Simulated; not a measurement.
## AlP: second-harmonic generation and kin

How strongly does AlP double the frequency of light? The cell comes from an older database entry, whose edges can differ from later determinations, mostly by under a per cent.

Method: DFT, PBE, plane-wave PAW, default files, scalar-relativistic, independent-particle optical response without local fields.

The database entry behind the starting cell differs from later determinations by our own check (0.1 to 0.3 % short, probably kX units), so it need not match the best structure at ambient conditions.

## Step 1: Set-up

The structure is cubic, space group F-43m (No. 216). The conventional cell has a = 5.451 Å, b = 5.451 Å, c = 5.451 Å, α = 90.00°, β = 90.00°, γ = 90.00°. P has 4 Al at 2.36 Å nearest. Nearest to Al lie 4 P at 2.36 Å. Farther neighbours are not listed.

## Step 2: Ground state and bands

First the ground state: is it a metal or has it a gap?

This step: DFT, PBE, plane-wave PAW, default files, scalar-relativistic, ground state.

File input.yaml:

```yaml
crystal:
  lattice:
    - [0.0, 2.7255, 2.7255]
    - [2.7255, 0.0, 2.7255]
    - [2.7255, 2.7255, 0.0]
  atoms:
    - { symbol: P, position: [0.75, 0.75, 0.75] }
    - { symbol: Al, position: [0.0, 0.0, 0.0] }
kpoints:
  mp_grid: { grid: [7, 7, 7] }
  band_path:
    path:
      - [[0.0, 0.0, 0.0], [0.5, 0.0, 0.5], [0.5, 0.25, 0.75], [0.375, 0.375, 0.75], [0.0, 0.0, 0.0], [0.5, 0.5, 0.5], [0.625, 0.25, 0.625], [0.5, 0.25, 0.75], [0.5, 0.5, 0.5], [0.375, 0.375, 0.75]]
      - [[0.625, 0.25, 0.625], [0.5, 0.0, 0.5]]
    npoints: 6
scf:
  occupations: { method: fermi_dirac, width: 0.05 }
  n_extra_bands: 6
hamiltonian:
  xc: pbe
  pseudopotentials: { kind: paw }
output:
  forces: true
  stress: true
  populations: true
  write_bands: true
  write_density: true
  write_potential: true
  elf: true
  volumetric_format: npy
```

On the command line:

```bash
> dft run input.yaml --threads 4 --pin off --max-ram 8192MiB --backend cpu --events-out ev --progress --plain --runs-dir out
```

Numbers of over 12 decimals in the logs are rounded to 6 here.

Output:

```text
[...]
Crystal: 2 atoms, lattice volume = 40.492 Å³
Basis set: ecut = 420 eV, 749 PW (Γ), exchange–correlation on 54×54×54 points (8 copies of the dense FFT grid, shifted against one another)
Bands: 10, of which v1, the nominal top of the filled ones, is band 4 counted from 1 (3 counted from 0)
[...]
Space group: F-43m (ITA 216), of the structure as read, at distance tolerance 3.4e-5 Å
k-points: 20 of 343 (time reversal used)
[...]
preconditioner: auto → none  [insulator: Δε(μ)=1.686 eV  Ē_g=11.510 eV  σ=0.050 eV  W_gap=1.00  n_scr=8 (ndim 8)  ℏωp=16.5 eV  f_vac=0.000  D(μ)=0.00/eV (n_scr^D=0)  ε∞_Penn≈3.1]
[...]
SCF 1 converged in 6 iterations: F = -1294.430775 eV  dr2 = 2.17e-9
[...]
SCF converged after 6 iterations
Free energy (F): -1294.430775 eV
[...]
Fermi energy:    5.931066 eV
[...]
```

The job ended after 0.55 s (4 threads of Intel Xeon Platinum 8375C at 2.90GHz (Ice Lake), shared host; peak memory 0.36 GiB).

Read-outs, printed or worked out from the files:

- free energy: -1294.4308 eV
- Fermi energy: 5.931 eV
- gap by band count: 1.700 eV
- electrons: 8
- symmetry operations: 24
- pressure: 2.751 GPa
- volume: 40.49 Å³
- gap on the path: 1.571 eV
- least direct gap on the path: 3.350 eV

There is a gap, 1.57 eV on the path. The cell is left with a pressure of 2.8 GPa, as it stands unrelaxed at this level.

## Step 3: Spectrum

The spectrum is a sum over vertical transitions between filled and empty bands at the fixed density, so many empty bands are needed.

This step: DFT, PBE, plane-wave PAW, default files, scalar-relativistic, independent-particle optical response without local fields.

input.yaml, the sections that differ from step 2:

```yaml
kpoints:
  mp_grid: { grid: [7, 7, 7] }
scf:
  occupations: { method: fixed }
output:
  optics:
    e_range: [0, 20]
    de: 0.05
    sigma: 0.1
    nscf_kmesh: { grid: [8, 8, 8] }
    bands: { spectra_wanted_up_to: 20 }
# crystal, hamiltonian: as in step 2
```

Output:

```text
[...]
Crystal: 2 atoms, lattice volume = 40.492 Å³
Basis set: ecut = 420 eV, 749 PW (Γ)
Bands: 8, of which v1, the nominal top of the filled ones, is band 4 counted from 1 (3 counted from 0)
Symmetry: 24 space group operations
[...]
k-points: 20 of 343 (time reversal used)
[...]
SCF iter   1: F=—  HF=-1294.430885 eV  |F-HF|=—  |Δ(HF+E_count)|=         —  Δρ=1.16e-3  dr2=8.75e-4  ethr=1.77e-3  ⟨swp⟩=5.2  Hψ=1171  notcnv=0  defer=35
[...]
SCF iter   7: F=-1294.430770 eV  HF=-1294.430770 eV  |F-HF|=1.82e-12  |Δ(HF+E_count)|=  5.80e-11  Δρ=9.28e-8  dr2=4.65e-12  ethr=1.00e-12  ⟨swp⟩=5.3  Hψ=1119  notcnv=0
SCF 1 converged in 7 iterations: F = -1294.430770 eV  dr2 = 4.65e-12
[...]
NSCF: frozen V_eff on 29 k-points
output.optics: what the bands over the 23 summed would add to eps1, eps2 and the energy-loss function is held between a lower and an upper bound (8 Lanczos steps). eps1, eps2 and their loss function (loss_summed_bands) are given on every row as the summed bands alone make them. Along an axis, on a row where the two bounds hold the loss function to about 1 % of the greater of itself and 0.5 % of |1/eps|, its cell (loss_completed) is given, with the completed eps1 and eps2 that it is formed of (a cell that is left empty reads nan in the table and null in the record). The two bounds hold it so along every axis on all 401 rows up to 20.000 eV. [rest of the remark cut]
SCF converged after 7 iterations
Free energy (F): -1294.430770 eV
[...]
Internal energy: -1294.430770 eV  (E = F + TS)
E sigma→0 (E₀):  -1294.430770 eV
Fermi energy:    5.093856 eV
[...]
--- Band table (eV; the first three rows and the last of 20) ---
[...]
```

The job ended after 2.2 s (4 threads; peak memory 0.52 GiB).

The column dr2 measures how far the density is from self-consistency, as an energy; F and HF (Harris–Foulkes) agree once it is small.

This step gave:

| Item | Value |
| --- | --- |
| electronic dielectric constant ε∞, mean over x, y and z (by symmetry where fewer were run) | 8.704 |
| absorption onset, first axis (α over 10⁴ cm⁻¹, or the direct gap if that lies higher) | 3.413 eV |
| main peak of Im epsilon, first axis | 4.536 eV |
| centre of weight of the strongest loss peak in the window | 17.03 eV |
| photocurrent from vertical transitions in a film 500 nm thick on a perfect mirror (two passes), AM1.5G, no front reflection, all carriers collected | 0.6009 mA/cm² |
| least direct gap on the mesh | 3.350 eV |
| bands summed | 23 |
| spectra valid up to | 26.10 eV |
| program's estimate of the k-sum error in Im epsilon | 0.2 % |
| electrons in the f-sum | 7.059 |

The Im ε, any direction has structure finer than the step of the table below, so its rows give means over 0.5 eV, whole bins alone (the curve runs from 0 to 20 eV). Peaks (eV: height): 4.55: 40.3, 5.55: 18.9.

Im ε, any direction against photon energy; means over each step:

| photon energy (eV) | Im ε, any direction |
| --- | --- |
| 3.0 | 9.1e-4 |
| 3.5 | 1.98 |
| 4.0 | 16.9 |
| 4.5 | 33.8 |
| 5.0 | 16.8 |
| 5.5 | 15.4 |
| 6.0 | 10.2 |
| 6.5 | 7.12 |
| 7.0 | 5.16 |
| 7.5 | 3.92 |
| 8.0 | 3.15 |
| 8.5 | 2.43 |
| 9.0 | 2.06 |
| 9.5 | 1.52 |
| 10.0 | 1.25 |
| 10.5 | 1.000 |
| 11.0 | 0.732 |
| 11.5 | 0.557 |
| 12.0 | 0.515 |
| 12.5 | 0.449 |
| 13.0 | 0.358 |
| 13.5 | 0.300 |
| 14.0 | 0.261 |
| 14.5 | 0.256 |
| 15.0 | 0.254 |
| 15.5 | 0.231 |
| 16.0 | 0.198 |
| 16.5 | 0.170 |
| 17.0 | 0.146 |
| 17.5 | 0.117 |
| 18.0 | 0.110 |
| 18.5 | 0.0879 |
| 19.0 | 0.0719 |
| 19.5 | 0.0637 |

## Step 4: Second-order susceptibility

Perturbation theory gives the static χ(2) as a third derivative of the energy, with local fields and without empty bands; it vanishes with a centre of inversion.

This step: DFT, PBE, plane-wave PAW, default files, scalar-relativistic, static second-order response by perturbation theory.

input.yaml, the sections that differ from step 3:

```yaml
dielectric:
  raman: true
# crystal, kpoints, scf, hamiltonian: as in step 3
# output: removed
```

Output:

```text
[...]
Crystal: 2 atoms, lattice volume = 40.492 Å³
Basis set: ecut = 420 eV, 749 PW (Γ), exchange–correlation on 54×54×54 points (8 copies of the dense FFT grid, shifted against one another)
Bands: 8, of which v1, the nominal top of the filled ones, is band 4 counted from 1 (3 counted from 0)
[...]
k-points: 64 of 343 (irreducible under 4 space group operations, time reversal used)
[...]
SCF 1 converged in 7 iterations: F = -1294.430775 eV  dr2 = 6.88e-12
[...]
DFPT response loops at Γ: preconditioner auto → none (the input reference at scf.mixing.eps_inf says where Resta's filter doesn't serve); β = 0.50; Broyden in place of MSR1
[...]
Bands: 5, of which v1, the nominal top of the filled ones, is band 4 counted from 1 (3 counted from 0)
k-points: 110
[...]
SCF 1 converged in 5 iterations: F = -1294.430937 eV  dr2 = 3.02e-12
[...]
SCF converged after 7 iterations
Free energy (F): -1294.430775 eV
[...]
Fermi energy:    5.093891 eV
[...]
ε∞ (high-frequency dielectric tensor):
[...]
solved inside a basis spanned on kpoints, on 10×10×10 k-points transformed towards the longest dipole: ε∞ is read to err by 3.0e-2, Z* by 1.4e-2 e (field_mesh: kpoints solves on kpoints); Z* is corrected for what the basis lacks
[...]
```

Run time: 32 s. Hardware: 4 threads; peak memory 0.7 GiB.

Read-outs, printed or worked out from the files:

| Property | Result |
| --- | --- |
| largest chi(2) component at low energy | 40.70 pm/V |

Static second-order susceptibility; symmetry ties some of these components together. Chi2, by row:

```
component  χ(2) (pm/V)  d (pm/V)
      xyz        -40.7    -20.35
```

## Step 5: Outcome

| Property | Result |
| --- | --- |
| gap on the path | 1.57 eV |
| least direct gap on the path | 3.35 eV |
| electronic dielectric constant ε∞, mean over x, y and z (by symmetry where fewer were run) (independent particles) | 8.70 |
| absorption onset, first axis (α over 10⁴ cm⁻¹, or the direct gap if that lies higher) | 3.41 eV |
| main peak of Im epsilon, first axis | 4.54 eV |
| centre of weight of the strongest loss peak in the window, first axis | 17.0 eV |
| photocurrent from vertical transitions in a film 500 nm thick on a perfect mirror (two passes), AM1.5G, no front reflection, all carriers collected | 0.601 mA/cm² |
| largest chi(2) component at low energy (second-order susceptibility) | 40.7 pm/V |

What this shows: The largest component at low energy is 40.7 pm/V. In the base spectrum excitons and phonon-assisted transitions are missing, and so are local fields; PBE gaps are as a rule too small, which pulls the onset down and ε∞ up. In the base run ε includes the program's bounded estimate of what the bands above those summed add.

[Logs are printed without paths, hosts, clocks, repeated set-up lines and the standing remarks that a program may print on its own settings, such as how far it seeks lower states.]

[Hosts, paths, dates, database ids (printed as entryN), source tags and the programs' standing remarks are cut or masked in the printed files.]
